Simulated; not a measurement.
## Optical response of a layer of MgBr2 (model structure)

A sheet has no bulk dielectric constant, so the results for MgBr2 (model structure) are given per area. The structure is a model built here, which may or may not match a known phase.

Program: an electronic-structure code. Level of theory: DFT, PBE, plane-wave PAW, default files, scalar-relativistic, independent-particle optical response without local fields. Results are calculated unless marked as measured.

## Step 1: The starting structure

The cell holds 3 atoms: 2 Br and 1 Mg. Its edges and angles: a = 3.893 Å, b = 3.893 Å, c = 29.846 Å, α = 90.0°, β = 90.0°, γ = 60.0°. All Mn replaced by Mg in a single layer of MnBr2. Vacuum lies along c. The height across the vacuum is the one that the program set for its solve, not the one typed.

## Step 2: Relaxation

Spectra hang on bond lengths, so the cell is first brought to its minimum.

This step: DFT, PBE, plane-wave PAW, default files, scalar-relativistic, relaxation.

input.yaml

```yaml
crystal:
  lattice:
    - [3.89290179, 0.0, 0.0]
    - [1.94645089, 3.37135184, 0.0]
    - [0.0, 0.0, 19.00877751]
  atoms:
    - { symbol: Br, position: [0.66666667, 0.66666667, 0.42048234] }
    - { symbol: Br, position: [0.33333333, 0.33333333, 0.57951766] }
    - { symbol: Mg, position: [0.0, 0.0, 0.5] }
  periodic: [true, true, false]
kpoints:
  mp_grid: { grid: [7, 7, 1] }
scf:
  occupations: { method: fermi_dirac, width: 0.05 }
hamiltonian:
  xc: pbe
  pseudopotentials: { kind: paw }
output:
  forces: true
  stress: true
relax:
  f_tol: 0.02
  max_steps: 50
  cell: {}
```

On the command line:

```bash
> dft run input.yaml --threads 4 --pin off --max-ram 8192MiB --backend cpu --events-out ev --progress --plain --runs-dir out
```

Numbers of over 12 decimals in the logs are rounded to 6 here.

Output:

```text
Warning: crystal.periodic: the lattice vector that does not repeat stood 0.000° off the slab's normal, 19.009 Å along it as the deck builds it. The run solves the slab on a vector along the normal, 29.846 Å long, with every atom where it was (on the deck's vector they left 15.99 Å outside them, and the widest stretch free of ions among them is 1.51 Å). A fractional position that the run reports is one of the run's ce [...]
crystal.periodic: the lattice vector that does not repeat stood 0.000° off the slab's normal, 19.009 Å along it as the deck builds it. The run solves the slab on a vector along the normal, 29.846 Å long, with every atom where it was (on the deck's vector they left 15.99 Å outside them, and the widest stretch free of ions among them is 1.51 Å). A fractional position that the run reports is one of the run's cell, which [...]
Engine: dft, x86_64-unknown-linux-gnu
Pseudopotentials: kind: paw
Pseudopotential: Br, paw, valence charge 7, recommended cutoff 420 eV (normal), Br.paw
Pseudopotential: Mg, paw, valence charge 10, recommended cutoff 420 eV (normal), Mg.paw
Functional definition: PBE
  parameter kappa = 0.804
  parameter beta = 0.066725
  exchange = pbe_x(kappa = kappa, mu = beta*pi^2/3)
  correlation = pbe_c(beta = beta)
Crystal: 3 atoms, lattice volume = 391.711 Å³
Basis set: ecut = 420 eV, 7791 PW (Γ), exchange–correlation on 54×54×400 points (8 copies of the dense FFT grid, shifted against one another)
Bands: 16, of which v1, the nominal top of the filled ones, is band 12 counted from 1 (11 counted from 0)
Symmetry: 12 space group operations
Space group: P-3m1 (ITA 164), of the structure as read, at distance tolerance 7.3e-5 Å
k-points: 8 of 49
Non-local potential: Br, projectors of the file, l = 0: 2, l = 1: 2, l = 2: 2
Non-local potential: Mg, projectors of the file, l = 0: 3, l = 1: 2, l = 2: 1
PAW form: soft (Blöchl's): semilocal exchange-correlation on the pseudo side does not see the compensation charge
PAW one-centre angular grid: Br, 110 points (default); XC on 64 Gauss nodes
PAW one-centre angular grid: Mg, 110 points (default); XC on 64 Gauss nodes
Initial density: superposition of atomic densities (neutral atoms: chi_scale 0, normalization atom), corrected by the library's trained network
Initial wavefunctions: pseudopotential atomic-orbital guess
Functional: x = pbe(κ = 0.804, μ = 0.219515), c = pbe(β = 0.066725)
SCF iter   1: F=—  HF=-7494.684466 eV  |F-HF|=—  |Δ(HF+E_count)|=         —  Δρ=3.11e-4  dr2=5.27e-4  ethr=1.77e-3  ⟨swp⟩=14.9  Hψ=1213  notcnv=0
preconditioner: auto → none  [insulator: Δε(μ)=4.730 eV  Ē_g=11.480 eV  σ=0.050 eV  W_gap=1.00  n_scr=16 (ndim 8)  ℏωp=7.5 eV  f_vac=0.766  D(μ)=0.00/eV (n_scr^D=0)  ε∞_Penn≈1.4]
SCF iter   2: F=—  HF=-7494.685840 eV  |F-HF|=—  |Δ(HF+E_count)|=   1.37e-3  Δρ=2.17e-4  dr2=5.00e-4  ethr=2.19e-6  ⟨swp⟩=4.2  Hψ=438  notcnv=0
SCF iter   3: F=—  HF=-7494.685772 eV  |F-HF|=—  |Δ(HF+E_count)|=   6.74e-5  Δρ=1.02e-4  dr2=3.16e-5  ethr=2.08e-6  ⟨swp⟩=2.0  Hψ=172  notcnv=0
SCF iter   4: F=—  HF=-7494.685831 eV  |F-HF|=—  |Δ(HF+E_count)|=   5.86e-5  Δρ=3.33e-5  dr2=5.82e-6  ethr=1.32e-7  ⟨swp⟩=3.2  Hψ=262  notcnv=0
SCF iter   5: F=—  HF=-7494.685835 eV  |F-HF|=—  |Δ(HF+E_count)|=   3.89e-6  Δρ=1.25e-5  dr2=3.61e-7  ethr=2.42e-8  ⟨swp⟩=2.1  Hψ=179  notcnv=0
SCF iter   6: F=-7494.685837 eV  HF=-7494.685837 eV  |F-HF|=5.08e-8  |Δ(HF+E_count)|=   1.69e-6  Δρ=3.13e-6  dr2=8.75e-8  ethr=4.17e-10  ⟨swp⟩=7.0  Hψ=590  notcnv=0
SCF 1 converged in 6 iterations: F = -7494.685837 eV  dr2 = 8.75e-8
  greatest PAW one-centre occupation: 1.000 electrons in one spin orbital (limit 2), on the Mg atom at site 2 (counted from 0), in its partial waves of l = 0
relax step   1: F+E_penalty+E_count = -7494.68583651 eV  Δ(F+E_penalty+E_count) = +0.000e0 eV  max|allowed force component| = 4.511e-2 eV/Å  Δτ_max = 0.0000 Å  P = -0.192 N/m  Ω = 391.711 Å³  fix = [c, alpha, beta]  reactions: c +0.000 N/m  (6 SCF iters, dr2 threshold 1.00e-7 eV, accepted)
Crystal: 3 atoms, lattice volume = 391.099 Å³
Basis set: ecut = 420 eV, 7767 PW (Γ), exchange–correlation on 54×54×400 points (8 copies of the dense FFT grid, shifted against one another)
Initial density: handed on by an earlier stage of this run
Initial wavefunctions: those handed on with the density
iter 1 solved again at ethr=1.85e-6 eV; its pass at ethr=3.10e-3 eV (dr2=4.44e-4 eV) is discarded
SCF iter   1: F=—  HF=-7494.686226 eV  |F-HF|=—  |Δ(HF+E_count)|=         —  Δρ=2.14e-4  dr2=4.87e-4  ethr=1.85e-6  ⟨swp⟩=3.8  Hψ=1034  notcnv=0
preconditioner: auto → none  [insulator: Δε(μ)=4.776 eV  Ē_g=11.515 eV  σ=0.050 eV  W_gap=1.00  n_scr=16 (ndim 8)  ℏωp=7.5 eV  f_vac=0.768  D(μ)=0.00/eV (n_scr^D=0)  ε∞_Penn≈1.4]
SCF iter   2: F=—  HF=-7494.686115 eV  |F-HF|=—  |Δ(HF+E_count)|=   1.11e-4  Δρ=1.04e-4  dr2=1.10e-4  ethr=1.85e-6  ⟨swp⟩=2.1  Hψ=182  notcnv=0
SCF iter   3: F=—  HF=-7494.686065 eV  |F-HF|=—  |Δ(HF+E_count)|=   5.03e-5  Δρ=5.09e-5  dr2=9.18e-6  ethr=4.57e-7  ⟨swp⟩=2.5  Hψ=188  notcnv=0
SCF iter   4: F=—  HF=-7494.686063 eV  |F-HF|=—  |Δ(HF+E_count)|=   1.24e-6  Δρ=1.02e-5  dr2=2.86e-7  ethr=3.83e-8  ⟨swp⟩=2.5  Hψ=209  notcnv=0
SCF iter   5: F=-7494.686063 eV  HF=-7494.686063 eV  |F-HF|=1.74e-8  |Δ(HF+E_count)|=   9.27e-8  Δρ=2.03e-6  dr2=2.81e-8  ethr=5.30e-10  ⟨swp⟩=7.0  Hψ=601  notcnv=0
SCF 2 converged in 5 iterations: F = -7494.686063 eV  dr2 = 2.81e-8
relax step   2: F+E_penalty+E_count = -7494.68606337 eV  Δ(F+E_penalty+E_count) = -2.269e-4 eV  max|allowed force component| = 3.949e-2 eV/Å  Δτ_max = 0.0139 Å  P = -0.016 N/m  Ω = 391.099 Å³  energy of the carried Pulay correction = +7.539e-6 eV  fix = [c, alpha, beta]  reactions: c -0.000 N/m  (5 SCF iters, dr2 threshold 1.27e-7 eV, accepted)
Crystal: 3 atoms, lattice volume = 390.542 Å³
Basis set: ecut = 420 eV, 7743 PW (Γ), exchange–correlation on 54×54×400 points (8 copies of the dense FFT grid, shifted against one another)
iter 1 solved again at ethr=3.53e-7 eV; its pass at ethr=3.10e-3 eV (dr2=8.46e-5 eV) is discarded
SCF iter   1: F=—  HF=-7494.686456 eV  |F-HF|=—  |Δ(HF+E_count)|=         —  Δρ=1.10e-4  dr2=9.86e-5  ethr=3.53e-7  ⟨swp⟩=4.4  Hψ=1061  notcnv=0
preconditioner: auto → none  [insulator: Δε(μ)=4.767 eV  Ē_g=11.504 eV  σ=0.050 eV  W_gap=1.00  n_scr=16 (ndim 8)  ℏωp=7.5 eV  f_vac=0.767  D(μ)=0.00/eV (n_scr^D=0)  ε∞_Penn≈1.4]
SCF iter   2: F=—  HF=-7494.686429 eV  |F-HF|=—  |Δ(HF+E_count)|=   2.71e-5  Δρ=5.01e-5  dr2=2.00e-5  ethr=3.53e-7  ⟨swp⟩=2.0  Hψ=173  notcnv=0
SCF iter   3: F=—  HF=-7494.686425 eV  |F-HF|=—  |Δ(HF+E_count)|=   4.74e-6  Δρ=2.55e-5  dr2=2.89e-6  ethr=8.33e-8  ⟨swp⟩=2.4  Hψ=177  notcnv=0
SCF iter   4: F=—  HF=-7494.686424 eV  |F-HF|=—  |Δ(HF+E_count)|=   4.07e-7  Δρ=8.76e-6  dr2=2.60e-7  ethr=1.20e-8  ⟨swp⟩=3.0  Hψ=220  notcnv=0
SCF iter   5: F=-7494.686424 eV  HF=-7494.686424 eV  |F-HF|=1.39e-10  |Δ(HF+E_count)|=   1.18e-8  Δρ=1.64e-6  dr2=9.71e-9  ethr=4.06e-10  ⟨swp⟩=6.9  Hψ=558  notcnv=0
SCF 3 converged in 5 iterations: F = -7494.686424 eV  dr2 = 9.71e-9
relax step   3: F+E_penalty+E_count = -7494.68642422 eV  Δ(F+E_penalty+E_count) = -3.609e-4 eV  max|allowed force component| = 1.986e-3 eV/Å  Δτ_max = 0.0076 Å  P = -0.050 N/m  Ω = 390.542 Å³  energy of the carried Pulay correction = +1.441e-5 eV  fix = [c, alpha, beta]  reactions: c -0.000 N/m  (5 SCF iters, dr2 threshold 9.75e-8 eV, accepted)
[...]
relax step   4: F+E_penalty+E_count = -7494.68647783 eV  Δ(F+E_penalty+E_count) = -5.361e-5 eV  max|allowed force component| = 2.026e-3 eV/Å  Δτ_max = 0.0017 Å  P = -0.026 N/m  Ω = 389.959 Å³  energy of the carried Pulay correction = +2.161e-5 eV  fix = [c, alpha, beta]  reactions: c -0.000 N/m  (5 SCF iters, dr2 threshold 3.74e-9 eV, accepted)
Initial wavefunctions: pseudopotential atomic-orbital guess (no wavefunctions were taken with the density)
iter 1 solved again at ethr=7.08e-6 eV; its pass at ethr=3.10e-3 eV (dr2=1.70e-3 eV) is discarded
SCF iter   1: F=—  HF=-7494.686470 eV  |F-HF|=—  |Δ(HF+E_count)|=         —  Δρ=2.57e-6  dr2=8.56e-9  ethr=7.08e-6  ⟨swp⟩=4.1  Hψ=1600  notcnv=0
eigensolver tolerance schedule: the retry pair's looser diagonalisation over-reported the residual by 198667.33 of it (diagonalisation noise at an unbounded share of the residual, at the tolerance the schedule requests for it); recorded, not acted on — ethr = c·dr2/N_el stays at c = 1.0e-1
preconditioner: auto → none  [insulator: Δε(μ)=4.765 eV  Ē_g=11.505 eV  σ=0.050 eV  W_gap=1.00  n_scr=16 (ndim 8)  ℏωp=7.5 eV  f_vac=0.767  D(μ)=0.00/eV (n_scr^D=0)  ε∞_Penn≈1.4]
SCF iter   2: F=—  HF=-7494.686451 eV  |F-HF|=—  |Δ(HF+E_count)|=   1.93e-5  Δρ=1.53e-6  dr2=5.19e-9  ethr=3.57e-11  ⟨swp⟩=7.1  Hψ=538  notcnv=0
SCF iter   3: F=—  HF=-7494.686451 eV  |F-HF|=—  |Δ(HF+E_count)|=  3.67e-10  Δρ=9.94e-7  dr2=1.15e-9  ethr=2.16e-11  ⟨swp⟩=2.4  Hψ=179  notcnv=0
SCF iter   4: F=—  HF=-7494.686451 eV  |F-HF|=—  |Δ(HF+E_count)|=  8.36e-10  Δρ=4.87e-7  dr2=3.89e-10  ethr=4.79e-12  ⟨swp⟩=2.4  Hψ=186  notcnv=0
SCF iter   5: F=—  HF=-7494.686451 eV  |F-HF|=—  |Δ(HF+E_count)|=  2.18e-10  Δρ=1.39e-7  dr2=2.59e-11  ethr=1.62e-12  ⟨swp⟩=2.4  Hψ=194  notcnv=0
SCF iter   6: F=-7494.686451 eV  HF=-7494.686451 eV  |F-HF|=9.09e-13  |Δ(HF+E_count)|=  4.55e-11  Δρ=2.92e-8  dr2=9.83e-13  ethr=1.00e-12  ⟨swp⟩=8.5  Hψ=717  notcnv=0
SCF 5 converged in 6 iterations: F = -7494.686451 eV  dr2 = 9.83e-13
relax step   5: F+E_penalty+E_count = -7494.68645096 eV  Δ(F+E_penalty+E_count) = +2.687e-5 eV  max|allowed force component| = 2.016e-3 eV/Å  Δτ_max = 0.0000 Å  P = -0.025 N/m  Ω = 389.959 Å³  fix = [c, alpha, beta]  reactions: c -0.000 N/m  stress off target by 2.55e-2 N/m on what of the cell is left free  SCF on the basis re-selected at this cell (its energy is not comparable with the rows above)  (6 SCF iters)
basis re-selected at this cell: Δ(F+E_penalty+E_count) = +2.687e-5 eV, ΔP = +0.000 N/m vs the last step (what re-selecting the basis moved, of the pressure what is left beyond the Pulay correction that the steps carried, after the strain that the cell walked since its last selection, with what the two solves' SCF thresholds leave and, on support functions, any second-order correction that the steps lacked; it is no m [...]
SCF converged after 6 iterations
Free energy (F): -7494.686451 eV
Harris-Foulkes:  -7494.686451 eV  (|F-HF|=9.09e-13)
Internal energy: -7494.686451 eV  (E = F + TS)
E sigma→0 (E₀):  -7494.686451 eV
Fermi energy:    -5.002847 eV
--- Per-component energies (eV) ---
  E_band       = -639.912180
  E_kinetic    = 343.233223
  E_local      = -26068.645545  (includes V_loc(G=0)·N_el)
  E_nonlocal   = 235.965959
  E_hartree    = 12573.532068
  E_xc         = -558.417832
  E_vxc        = -245.074960  (∫ρ·V_xc dr)
  E_paw        = -4786.294027  (= ΣΔE_a)
  E_vpaw       = -52.454982  (= ΣTr[D̂ρ^β])
  E_aug_tail   = -0.000007  (compensation charges beyond the density's cutoff)
  E_ewald      = 10765.939709
  E_smearing   = -0.000000  (= −TS)
  E_closure    = -0.000000  (closes the sum)
  Σ components = -7494.686451   (vs F -7494.686451, Δ=0.00e0)
--- Forces (eV/Å), atoms counted from 1 ---
  atom   1  Br     0.00000000     0.00000000     0.00201586
  atom   2  Br    -0.00000000    -0.00000000    -0.00201586
  atom   3  Mg     0.00000000    -0.00000000     0.00000000
  max |Σ_I F_I| component: 3.70e-17 eV/Å
--- 2D stress c σ (N/m, compression-positive) ---
       -0.025485      -0.000000       0.000000
       -0.000000      -0.025485       0.000000
        0.000000       0.000000      -0.000000
  P = ½ c Tr σ = -0.0255 N/m
--- Relaxed structure (4 steps of the walk, 4 accepted, 1 SCFs on fresh bases) ---
  F+E_penalty+E_count = -7494.68645096 eV   max|allowed force component| = 2.016e-3 eV/Å   (the final SCF, on the basis selected at the relaxed cell)
  cell:  # Å, volume = 389.9590 Å³
    - [3.884187, 2.8802887719809076e-9, 0]
    - [1.942093, 3.363804, 0]
    - [0, 0, 29.846134]
  atoms:
    - { symbol: Br, position: [0.666667, 0.666667, 0.267956] }
    - { symbol: Br, position: [0.333333, 0.333333, 0.368936] }
    - { symbol: Mg, position: [0, 0, 0.318446] }
```

The job ended after 5.3 s (4 threads of AMD EPYC 7R13 (Zen 3), shared host; peak memory 0.61 GiB; 14 s of CPU time).

With the open boundary the program solves in a cell lengthened to 29.8 Å along the normal; volumes below are of that cell.

The steps of the relaxation:

| step | energy less that of the first step (eV) | largest force component (eV/Å) | volume (Å³) |
| --- | --- | --- | --- |
| 1 | 0.0000 | 0.0451 | 391.71 |
| 2 | -0.0002 | 0.0395 | 391.10 |
| 3 | -0.0006 | 0.0020 | 390.54 |
| 4 | -0.0006 | 0.0020 | 389.96 |
| 5* | -0.0006 | 0.0020 | 389.96 |

Relaxation steps marked * repeat the geometry before them on a plane-wave basis chosen anew for their cell, so energy and pressure can jump there.

The run keeps the 12 symmetry operations that it works with, so distortions that break them were not tested.

| cell as run | before | after | change |
| --- | --- | --- | --- |
| a (Å) | 3.893 | 3.884 | -0.2 % |
| b (Å) | 3.893 | 3.884 | -0.2 % |

Final coordinates:

```cif
data_structure
_symmetry_space_group_name_H-M 'P 1'
_symmetry_Int_Tables_number 1
_cell_length_a 3.8842
_cell_length_b 3.8842
_cell_length_c 29.8461
_cell_angle_alpha 90.000
_cell_angle_beta 90.000
_cell_angle_gamma 60.000
_cell_volume 389.96
loop_
_atom_site_label
_atom_site_type_symbol
_atom_site_fract_x
_atom_site_fract_y
_atom_site_fract_z
_atom_site_occupancy
Br1 Br 0.66667 0.66667 0.26796 1
Br2 Br 0.33333 0.33333 0.36894 1
Mg3 Mg 0.00000 0.00000 0.31845 1
```

The relaxation ends with a largest force component of 0.0020 eV/Å.

## Step 3: Ground state and bands

First the ground state: is it a metal or has it a gap?

This step: DFT, PBE, plane-wave PAW, default files, scalar-relativistic, ground state.

The cell differs from the one that the last finished run ended in (c 29.846 → 18.010 Å).

input.yaml

```yaml
crystal:
  lattice:
    - [3.88418671, 2.9e-09, 0.0]
    - [1.9420933525, 3.3638043654, 0.0]
    - [0.0, 0.0, 18.01]
  atoms:
    - { symbol: Br, position: [0.6666666667, 0.6666666667, 0.4163276448] }
    - { symbol: Br, position: [0.3333333333, 0.3333333333, 0.5836723552] }
    - { symbol: Mg, position: [0.0, 0.0, 0.5] }
kpoints:
  mp_grid: { grid: [7, 7, 1] }
  band_path:
    path:
      - [0.0, 0.0, 0.0]
      - [0.0, -0.5, 0.0]
      - [0.33333333, -0.33333333, 0.0]
      - [0.0, 0.0, 0.0]
    npoints: 20
scf:
  occupations: { method: fermi_dirac, width: 0.05 }
  n_extra_bands: 7
hamiltonian:
  xc: pbe
  pseudopotentials: { kind: paw }
output:
  forces: true
  stress: true
  populations: true
  write_bands: true
  write_density: true
  write_potential: true
  elf: true
  volumetric_format: npy
```

Output:

```text
[...]
Crystal: 3 atoms, lattice volume = 235.312 Å³
Basis set: ecut = 420 eV, 4693 PW (Γ), exchange–correlation on 54×54×250 points (8 copies of the dense FFT grid, shifted against one another)
Bands: 19, of which v1, the nominal top of the filled ones, is band 12 counted from 1 (11 counted from 0)
Symmetry: 12 space group operations
[...]
k-points: 8 of 49
[...]
SCF iter   1: F=—  HF=-7494.684414 eV  |F-HF|=—  |Δ(HF+E_count)|=         —  Δρ=3.96e-4  dr2=4.47e-4  ethr=1.77e-3  ⟨swp⟩=10.6  Hψ=1099  notcnv=0  defer=2
[...]
SCF iter   7: F=-7494.686451 eV  HF=-7494.686451 eV  |F-HF|=3.91e-10  |Δ(HF+E_count)|=   1.13e-8  Δρ=3.06e-7  dr2=2.39e-10  ethr=2.53e-10  ⟨swp⟩=10.9  Hψ=1056  notcnv=0
SCF 1 converged in 7 iterations: F = -7494.686451 eV  dr2 = 2.39e-10
[...]
NSCF: frozen V_eff on 61 k-points
SCF converged after 7 iterations
an eigenvalue changed by more than its tolerance at an iteration that met the thresholds in force, so the SCF went on 1 time: the last check found none over its tolerance
Free energy (F): -7494.686451 eV
[...]
Internal energy: -7494.686451 eV  (E = F + TS)
E sigma→0 (E₀):  -7494.686451 eV
Fermi energy:    -1.635241 eV
[...]
--- Forces (eV/Å), atoms counted from 1 ---
  atom   1  Br     0.00000000    -0.00000000     0.00201406
  atom   2  Br    -0.00000000     0.00000000    -0.00201406
  atom   3  Mg     0.00000000     0.00000000     0.00000000
  max |Σ_I F_I| component: 1.85e-17 eV/Å
--- Stress (GPa, compression-positive) ---
       -0.014159       0.000000       0.000000
       -0.000000      -0.014159      -0.000000
        0.000000      -0.000000      -0.004167
  P = ⅓ Tr σ = -0.0108 GPa (-0.108 kbar)
--- Band table (eV; the first three rows and the last of 8) ---
  k-point 0: bands = [... 8 lower, -4.3681, -4.3681, -4.0534, -4.0534, 0.7111, 1.9663, 3.1251, 3.1304, ... 3 higher]
  k-point 1: bands = [... 8 lower, -4.5783, -4.5425, -4.3199, -4.1088, 1.3774, 2.6102, 3.2733, 3.3446, ... 3 higher]
  k-point 2: bands = [... 8 lower, -5.2159, -4.8582, -4.3604, -4.2714, 1.9216, 2.6989, 3.6215, 4.0432, ... 3 higher]
  k-point 7: bands = [... 8 lower, -6.0857, -5.4700, -4.7373, -4.4763, 2.2793, 3.9280, 4.2112, 5.1510, ... 3 higher]
--- Löwdin populations: 3 sites ---
  site symbol       q [e]
     0     Br      7.6136
     1     Br      7.6136
     2     Mg      8.5902
  spilling = 0.007607 (of n_electrons = 24.000000)
```

Elapsed: 2 s, on 4 threads; peak memory 0.53 GiB.

The column dr2 measures how far the density is from self-consistency, as an energy; F and HF (Harris–Foulkes) agree once it is small.

This step gave:

```
free energy                  : -7494.6865 eV
Fermi energy                 : -1.635 eV
gap by band count            : 4.764 eV
electrons                    : 24
symmetry operations          : 12
gap on the k-mesh            : 4.764 eV
gap on the path              : 4.764 eV
least direct gap on the path : 4.764 eV
```

There is a gap, 4.76 eV on the path, so no carriers' term is needed.

Electronic bands along the path, in eV, zero at the Fermi level; v1 is the highest filled band, c1 the lowest empty one:

| point | v4 | v3 | v2 | v1 | c1 | c2 | c3 | c4 |
| --- | --- | --- | --- | --- | --- | --- | --- | --- |
| Γ | -2.73 | -2.73 | -2.42 | -2.42 | 2.35 | 3.60 | 4.76 | 4.77 |
| halfway | -3.48 | -3.15 | -2.71 | -2.59 | 3.58 | 4.33 | 5.17 | 5.52 |
| M | -3.50 | -3.47 | -2.92 | -2.79 | 3.02 | 4.40 | 5.04 | 6.28 |
| halfway | -4.04 | -3.62 | -3.04 | -2.86 | 3.59 | 5.16 | 5.55 | 6.35 |
| K | -4.63 | -4.02 | -2.96 | -2.96 | 3.94 | 5.77 | 5.77 | 7.04 |
| halfway | -3.84 | -3.09 | -2.96 | -2.65 | 3.92 | 4.94 | 5.01 | 5.85 |
| Γ | -2.73 | -2.73 | -2.42 | -2.42 | 2.35 | 3.60 | 4.76 | 4.77 |

Valence density in the ca plane at fractional y = 0.000, with atoms of Mg within 0.2 Å of it. It is the smooth field of the valence electrons, not physical close to the nuclei.

Values in units of 1e0 e/Å³, 5 rows by 16 columns, each cell a mean:
```
0.0 0.0 0.0 0.0 0.0 0.0 0.0 1.8 3.3 0.1 0.0 0.0 0.0 0.0 0.0 0.0
0.0 0.0 0.0 0.0 0.0 0.0 0.2 0.1 0.1 0.2 0.0 0.0 0.0 0.0 0.0 0.0
0.0 0.0 0.0 0.0 0.0 0.0 0.3 0.2 0.1 0.3 0.1 0.0 0.0 0.0 0.0 0.0
0.0 0.0 0.0 0.0 0.0 0.0 0.1 0.1 0.1 0.1 0.0 0.0 0.0 0.0 0.0 0.0
0.0 0.0 0.0 0.0 0.0 0.0 0.0 3.4 6.1 0.0 0.0 0.0 0.0 0.0 0.0 0.0
```
Atoms in or near the plane, at fractional coordinates: Mg at (0.50, 0.00).

ELF in the ca plane at fractional y = 0.000, with atoms of Mg within 0.2 Å of it. It is the smooth field of the valence electrons, not physical close to the nuclei.

Ten even steps from '0' (0.00) to '9' (0.79), each cell a mean:
```
00000000000000000000144300000000000000000000
00000000000000001233112124321000000000000000
00000000000000135788510378764200000000000000
00000000000000258999721589986410000000000000
00000000000001368999721589997410000000000000
00000000000000247899621489986310000000000000
00000000000000013566300156642100000000000000
00000000000000000121134212110000000000000000
00000000000000000000243400000000000000000000
```
Atoms in or near the plane, at fractional coordinates: Mg at (0.50, 0.00).

(Continued in part 2 of 2.)

[Logs are printed without paths, hosts, clocks, repeated set-up lines and the standing remarks that a program may print on its own settings, such as how far it seeks lower states.]

[Hosts, paths, dates, database ids (printed as entryN), source tags and the programs' standing remarks are cut or masked in the printed files.]
